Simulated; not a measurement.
# BP (P6_3mc): phonon inputs changed

Which inputs matter for the phonons of BP (P6_3mc), and which break the run?

Calculated with an electronic-structure code; DFT LDA, scalar-relativistic, plane waves, PAW; PAW set soft_1.

**1. The starting structure**

The structure is hexagonal, space group P6_3mc (No. 186). Conventional cell: a = 3.158 Å, b = 3.158 Å, c = 5.241 Å, α = 90.00°, β = 90.00°, γ = 120.00°. Nearest to B lie 4 P at 1.94 to 1.96 Å. Nearest to P lie 4 B at 1.94 to 1.96 Å. Farther neighbours are not listed.

Coordinates:

```cif
data_structure
_symmetry_space_group_name_H-M 'P6_3mc'
_symmetry_Int_Tables_number 186
_cell_length_a 3.1584
_cell_length_b 3.1584
_cell_length_c 5.2414
_cell_angle_alpha 90.000
_cell_angle_beta 90.000
_cell_angle_gamma 120.000
_cell_volume 45.28
loop_
_atom_site_label
_atom_site_type_symbol
_atom_site_symmetry_multiplicity
_atom_site_Wyckoff_symbol
_atom_site_fract_x
_atom_site_fract_y
_atom_site_fract_z
_atom_site_occupancy
B1 B 2 b 0.66667 0.33333 0.50047 1
P1 P 2 b 0.66667 0.33333 0.87453 1
```

**2. Zone-centre response**

The cell comes from relaxations at this level that are not shown. The zone centre comes first: it holds the modes that light can see, as far as symmetry allows. The response to a homogeneous field gives the Born charges and the dielectric tensor, and its change with displacement the Raman tensors.

input.yaml reads:

```yaml
crystal:
  lattice:
    - [3.1583628605, 0.0, 0.0]
    - [-1.5791814302, 2.7352224716, 0.0]
    - [0.0, 0.0, 5.2413757016]
  atoms:
    - { symbol: B, position: [0.6666666667, 0.3333333333, 0.5004742511] }
    - { symbol: B, position: [0.3333333333, 0.6666666667, 0.0004742511] }
    - { symbol: P, position: [0.6666666667, 0.3333333333, 0.8745257489] }
    - { symbol: P, position: [0.3333333333, 0.6666666667, 0.3745257489] }
kpoints:
  mp_grid: { grid: [12, 12, 8] }
hamiltonian:
  xc: lda
  pseudopotentials: { kind: paw, paw: { folder: soft_1 }, xc_functional: pbe }
scf:
  occupations: { method: fixed }
output:
  eigenvalues: true
phonons:
  method: dfpt
  dielectric: true
  rigid_motions: translations
  raman: true
```

Command:

```console
> dft run input.yaml --threads 4 --pin off --max-ram 10240MiB --backend cpu --events-out ev --progress --plain --runs-dir out
```

Numbers of over 12 decimals in the logs are rounded to 6 here.

The program printed:

```text
Engine: dft, x86_64-unknown-linux-gnu
Pseudopotentials: kind: paw
Pseudopotential: B, paw, valence charge 3, recommended cutoff 420 eV (normal), soft_1/B.paw
Pseudopotential: P, paw, valence charge 5, recommended cutoff 420 eV (normal), soft_1/P.paw
Functional definition: SPW92
  exchange = slater_x
  correlation = pw_c
Crystal: 4 atoms, lattice volume = 45.279 Å³
Basis set: ecut = 420 eV, 881 PW (Γ), exchange–correlation on 48×48×72 points (8 copies of the dense FFT grid, shifted against one another)
Bands: 12, of which v1, the nominal top of the filled ones, is band 8 counted from 1 (7 counted from 0)
Symmetry: 12 space group operations
k-points: 320 of 1152 (irreducible under 2 space group operations, time reversal used)
Non-local potential: B, projectors of the file, l = 0: 2, l = 1: 2, l = 2: 1
Non-local potential: P, projectors of the file, l = 0: 2, l = 1: 2, l = 2: 1
PAW form: soft (Blöchl's): semilocal exchange-correlation on the pseudo side does not see the compensation charge
PAW frozen core: B, regenerated for the run's functional, and the local potential with it (the file was generated under x = pbe(κ = 0.804, μ = 0.219515), c = pbe(β = 0.066725))
PAW frozen core: P, regenerated for the run's functional, and the local potential with it (the file was generated under x = pbe(κ = 0.804, μ = 0.219515), c = pbe(β = 0.066725))
PAW one-centre angular grid: B, 110 points (default); XC on 64 Gauss nodes
PAW one-centre angular grid: P, 110 points (default); XC on 64 Gauss nodes
Initial density: superposition of atomic densities (chi_scale 0.1, normalization cell, long waves kept (reshape's long-wave potential 0.00 eV rms))
Initial wavefunctions: pseudopotential atomic-orbital guess
Functional: x = slater, c = lda
SCF iter   1: F=—  HF=-1754.925569 eV  |F-HF|=—  |Δ(HF+E_count)|=         —  Δρ=9.63e-2  dr2=4.70e0  ethr=3.10e-3  ⟨swp⟩=5.0  Hψ=22828  notcnv=0  defer=601
preconditioner: auto → none  [insulator: Δε(μ)=2.009 eV  Ē_g=11.082 eV  n_scr=2 (ndim 8)  ℏωp=22.1 eV  f_vac=0.000  ε∞_Penn≈5.0]
SCF iter   2: F=—  HF=-1753.348186 eV  |F-HF|=—  |Δ(HF+E_count)|=    1.58e0  Δρ=2.97e-2  dr2=3.06e-1  ethr=3.10e-3  ⟨swp⟩=3.0  Hψ=10782  notcnv=0  defer=577
SCF iter   3: F=—  HF=-1753.247052 eV  |F-HF|=—  |Δ(HF+E_count)|=   1.01e-1  Δρ=1.13e-2  dr2=3.69e-2  ethr=1.91e-3  ⟨swp⟩=2.9  Hψ=6942  notcnv=0  defer=623
SCF iter   4: F=—  HF=-1753.236023 eV  |F-HF|=—  |Δ(HF+E_count)|=   1.10e-2  Δρ=1.57e-3  dr2=5.27e-4  ethr=2.30e-4  ⟨swp⟩=3.0  Hψ=7041  notcnv=0  defer=635
SCF iter   5: F=—  HF=-1753.235907 eV  |F-HF|=—  |Δ(HF+E_count)|=   1.16e-4  Δρ=6.41e-5  dr2=1.17e-6  ethr=3.30e-6  ⟨swp⟩=3.0  Hψ=6433  notcnv=0  defer=635
SCF iter   6: F=—  HF=-1753.235907 eV  |F-HF|=—  |Δ(HF+E_count)|=   4.16e-7  Δρ=1.41e-5  dr2=5.13e-8  ethr=7.34e-9  ⟨swp⟩=2.0  Hψ=6398  notcnv=0  defer=623
SCF iter   7: F=—  HF=-1753.235907 eV  |F-HF|=—  |Δ(HF+E_count)|=   1.03e-8  Δρ=1.03e-6  dr2=5.24e-10  ethr=3.20e-10  ⟨swp⟩=2.5  Hψ=6521  notcnv=0  defer=624
SCF iter   8: F=-1753.235907 eV  HF=-1753.235907 eV  |F-HF|=1.71e-11  |Δ(HF+E_count)|=  2.15e-10  Δρ=2.15e-7  dr2=2.76e-11  ethr=1.00e-12  ⟨swp⟩=11.8  Hψ=32263  notcnv=0
SCF 1 converged in 8 iterations: F = -1753.235907 eV  dr2 = 2.76e-11
  greatest PAW one-centre occupation: 0.763 electrons in one spin orbital (limit 2), on the P atom at site 3 (counted from 0), in its partial waves of l = 0
DFPT response loops at Γ: preconditioner auto → Resta (q_TF=auto, 2.294 Å⁻¹)  ε∞=8.7 (no band partly filled); β = 1.00, the filter's whole step (`scf.mixing.beta` (0.50) is not read by the response loops at its default; to damp them type it under 1.00, their step now; it binds the ground state too); Broyden in place of MSR1
── the response to a field inside a basis, on 12×12×8 k-points: an SCF that follows is theirs, and a resumed run solves both again ──
Bands: 9, of which v1, the nominal top of the filled ones, is band 8 counted from 1 (7 counted from 0)
k-points: 168
Initial density: handed on by an earlier stage of this run
Initial wavefunctions: pseudopotential atomic-orbital guess (no wavefunctions were taken with the density)
Eigensolver: Dense (168 Hₖ)
SCF iter   1: F=—  HF=-1753.235311 eV  |F-HF|=—  |Δ(HF+E_count)|=         —  Δρ=9.87e-5  dr2=6.10e-7  ethr=1.00e-1
preconditioner: auto → none  [insulator: Δε(μ)=0.964 eV  Ē_g=9.287 eV  n_scr=2 (ndim 8)  ℏωp=22.1 eV  f_vac=0.000  ε∞_Penn≈6.6]
SCF iter   2: F=—  HF=-1753.235312 eV  |F-HF|=—  |Δ(HF+E_count)|=   5.96e-7  Δρ=4.95e-5  dr2=1.52e-7  ethr=3.82e-9
SCF iter   3: F=—  HF=-1753.235312 eV  |F-HF|=—  |Δ(HF+E_count)|=   2.06e-7  Δρ=1.78e-6  dr2=1.77e-9  ethr=9.53e-10
SCF iter   4: F=-1753.235312 eV  HF=-1753.235312 eV  |F-HF|=1.50e-11  |Δ(HF+E_count)|=  5.68e-10  Δρ=3.00e-7  dr2=2.84e-11  ethr=1.11e-11
SCF 1 converged in 4 iterations: F = -1753.235312 eV  dr2 = 2.84e-11
DFPT response loops at Γ: preconditioner auto → Resta (q_TF=auto, 2.294 Å⁻¹)  ε∞=7.9 (no band partly filled); β = 1.00, the filter's whole step (`scf.mixing.beta` (0.50) is not read by the response loops at its default; to damp them type it under 1.00, their step now; it binds the ground state too); Broyden in place of MSR1
DFPT response loops at Γ: mixed as the last ones told, above
SCF converged after 8 iterations
Free energy (F): -1753.235907 eV
Harris-Foulkes:  -1753.235907 eV  (|F-HF|=1.71e-11)
Internal energy: -1753.235907 eV  (E = F + TS)
E sigma→0 (E₀):  -1753.235907 eV
Fermi energy:    9.785011 eV
--- Per-component energies (eV) ---
  E_band       = 46.106106
  E_kinetic    = 244.823146
  E_local      = -123.623152  (includes V_loc(G=0)·N_el)
  E_nonlocal   = 83.526696
  E_hartree    = 34.030347
  E_xc         = -213.150134
  E_vxc        = -204.050557  (∫ρ·V_xc dr)
  E_paw        = -1202.855129  (= ΣΔE_a)
  E_vpaw       = -22.630689  (= ΣTr[D̂ρ^β])
  E_aug_tail   = 0.000017  (compensation charges beyond the density's cutoff)
  E_ewald      = -576.314071
  E_core_change = 0.326372  (= ΣΔE_core)
  E_smearing   = -0.000000  (= −TS)
  E_closure    = -0.000000  (closes the sum)
  Σ components = -1753.235907   (vs F -1753.235907, Δ=0.00e0)
--- Band table (eV; the first three rows and the last of 320) ---
  k-point 0: bands = [... 4 lower, 7.6248, 9.3210, 9.7850, 9.7850, 12.5137, 12.5137, 12.9826, 13.1322]
  k-point 1: bands = [... 4 lower, 7.6810, 8.7435, 9.6457, 9.6457, 12.6426, 12.6426, 13.1654, 13.2357]
  k-point 2: bands = [... 4 lower, 7.8472, 7.8472, 9.3027, 9.3027, 12.9723, 12.9723, 13.2608, 13.5644]
  k-point 319: bands = [... 4 lower, 4.0632, 4.0632, 6.5365, 6.5365, 13.0491, 13.0491, 15.2026, 15.2026]
--- Phonons (Γ-DFPT): 4 representative perturbations + reference, on 320 of 1152 k-points (Σ response iterations 12) ---
  k mesh reduced under 2 symmetry operations, with k and −k counted as one. Each operation leaves every solved perturbation unchanged. A smaller set is not considered because the run solves the response to a homogeneous field
  ASR residual: 7.214e-5 → 0.000e0 eV/Å²; symmetrization residual: 1.023e-6 eV/Å²
  ASR residual per site (eV/Å²): 7.21e-5 7.21e-5 9.39e-6 9.39e-6
  Γ frequencies (cm⁻¹): 0.00 0.00 0.00 213.45 213.45 519.45 774.70 779.75 779.75 807.08 817.62 817.62
  ε∞ (high-frequency dielectric tensor):
        8.981178    -0.000000    -0.000000
       -0.000000     8.981178    -0.000000
       -0.000000    -0.000000     9.486950
  ε⁰ (static dielectric tensor: ions relaxed, cell fixed):
        9.158643    -0.000000    -0.000000
       -0.000000     9.158643    -0.000000
       -0.000000    -0.000000     9.672307
  ε⁰ − ε∞ (ionic part):
        0.177465     0.000000    -0.000000
        0.000000     0.177465    -0.000000
       -0.000000    -0.000000     0.185357
  softest optical mode at Γ: 213.45 cm⁻¹; the repairs (sum rule, projections) moved no ω² at Γ by more than (1.46 cm⁻¹)²
  Born effective charges Z* (e; rows j = field, columns β = displacement):
    site 0:
        -0.66136    0.00000   -0.00000
         0.00000   -0.66136    0.00000
        -0.00000    0.00000   -0.66719
    site 1:
        -0.66136    0.00000    0.00000
         0.00000   -0.66136    0.00000
         0.00000   -0.00000   -0.66719
    site 2:
         0.66136   -0.00000    0.00000
        -0.00000    0.66136   -0.00000
         0.00000   -0.00000    0.66719
    site 3:
         0.66136   -0.00000   -0.00000
        -0.00000    0.66136    0.00000
        -0.00000    0.00000    0.66719
  Z* charge neutrality: 9.090e-3 e pre-enforcement
  solved inside a basis spanned on kpoints, on 12×12×8 k-points transformed towards the longest dipole: ε∞ is read to err by 3.8e-2, Z* by 9.0e-3 e (field_mesh: kpoints solves on kpoints); Z* is corrected for what the basis lacks
  Raman tensors (in the event stream and the table raman_tensors.tsv): an entry may err by 3.4e-1 Å², one of the second-order susceptibility by 4.0e-1 pm/V (basis, points and sum rule); their sum over the sites missed zero by 1.321e-4 Å² ahead of its enforcement
  optical modes at Γ without the LO–TO term, one row a degenerate level:
      ω (cm⁻¹)  modes    IR ((D/Å)²/amu)  static Raman (Å⁴/amu)  depolarisation
        213.45      2             0.0000                 3.2847           0.750
        519.45      1             0.0000                 0.0000               —
        774.70      1             0.0000                 0.0000               —
        779.75      2             0.0000               206.8546           0.750
        807.08      1             2.5632               518.3553           0.580
        817.62      2             5.0372               141.7160           0.750
  optical modes at Γ + LO–TO along q̂ = [1.0000, 0.0000, 0.0000]:
      ω (cm⁻¹)  modes    IR ((D/Å)²/amu)  static Raman (Å⁴/amu)  depolarisation
        213.45      2             0.0000                 3.2847           0.750
        519.45      1             0.0000                 0.0000               —
        774.70      1             0.0000                 0.0000               —
        779.75      2             0.0000               206.8546           0.750
        807.08      1             2.5632               518.3553           0.580
        817.62      1             2.5186                70.8580           0.750
        825.66      1             2.5186                79.4244           0.750
  optical modes at Γ + LO–TO along q̂ = [0.0000, 1.0000, 0.0000]:
      ω (cm⁻¹)  modes    IR ((D/Å)²/amu)  static Raman (Å⁴/amu)  depolarisation
        213.45      2             0.0000                 3.2847           0.750
        519.45      1             0.0000                 0.0000               —
        774.70      1             0.0000                 0.0000               —
        779.75      2             0.0000               206.8546           0.750
        807.08      1             2.5632               518.3553           0.580
        817.62      1             2.5186                70.8580           0.750
        825.66      1             2.5186                79.4244           0.750
  optical modes at Γ + LO–TO along q̂ = [0.0000, 0.0000, 1.0000]:
      ω (cm⁻¹)  modes    IR ((D/Å)²/amu)  static Raman (Å⁴/amu)  depolarisation
        213.45      2             0.0000                 3.2847           0.750
        519.45      1             0.0000                 0.0000               —
        774.70      1             0.0000                 0.0000               —
        779.75      2             0.0000               206.8546           0.750
        814.93      1             2.5632               545.4206           0.592
        817.62      2             5.0372               141.7160           0.750
```

Elapsed: 76 s, on 4 threads of Intel Xeon Platinum 8488C (Sapphire Rapids), shared host; peak memory 1.4 GiB.

Numbers from this step:

| Quantity | Value |
| --- | --- |
| gap on the k-mesh | 0.7852 eV |
| volume per atom | 11.32 Å³ |
| sum-rule residual before enforcement | 7.21e-5 eV/Å² |
| miss of the charge sum rule | 0.009090 e |
| estimated error of the dielectric tensor | 0.03811 |
| estimated error of the Born charges | 0.008988 e |
| point group | 6mm |
| highest optical mode at the zone centre (no LO-TO term) | 817.6 cm⁻¹ |
| lowest optical zone-centre mode | 213.4 cm⁻¹ |
| mean high-frequency dielectric constant | 9.150 |
| largest Born charge (third of the trace) | -0.6633 e |
| mean static dielectric constant | 9.330 |
| top of the zone-centre spectrum with the field | 825.7 cm⁻¹ |

Without the LO-TO term. Patterns of degenerate modes are one choice out of their space. The modes at Γ (shares of kinetic energy by element, %):

```csv
mode,frequency (cm⁻¹),symmetry,B %,P %
1,0.0,acoustic,26,74
2,0.0,acoustic,26,74
3,0.0,acoustic,26,74
4,213.4,E2,24,76
5,213.4,E2,24,76
6,519.5,B1,0,100
7,774.7,B1,100,0
8,779.8,E2,76,24
9,779.8,E2,76,24
10,807.1,A1,74,26
11,817.6,E1,74,26
12,817.6,E1,74,26
```

Displacements in mode 4 (213.4 cm⁻¹), the largest set to 1:
```
B1  -0.94  0.00  0.00
B2   0.94  0.00  0.00
P3   1.00  0.00  0.00
P4  -1.00  0.00  0.00
```

Displacements in mode 10 (807.1 cm⁻¹), the largest set to 1:
```
B1   0.00  0.00  1.00
B2   0.00  0.00  1.00
P3   0.00  0.00 -0.35
P4   0.00  0.00 -0.35
```

Before it was imposed, the acoustic sum rule was missed by 7.2e-5 eV/Å² and the charge sum rule by 0.0091 e. Small misses are needed for a sound result but don't prove that mesh and cutoff are converged. The lowest optical mode is real, 213 cm⁻¹.

(Part 1 of 3 ends here.)

[Logs are printed without paths, hosts, clocks, repeated set-up lines and the standing remarks that a program may print on its own settings, such as how far it seeks lower states.]

[Hosts, paths, dates, database ids (printed as entryN), source tags and the programs' standing remarks are cut or masked in the printed files.]
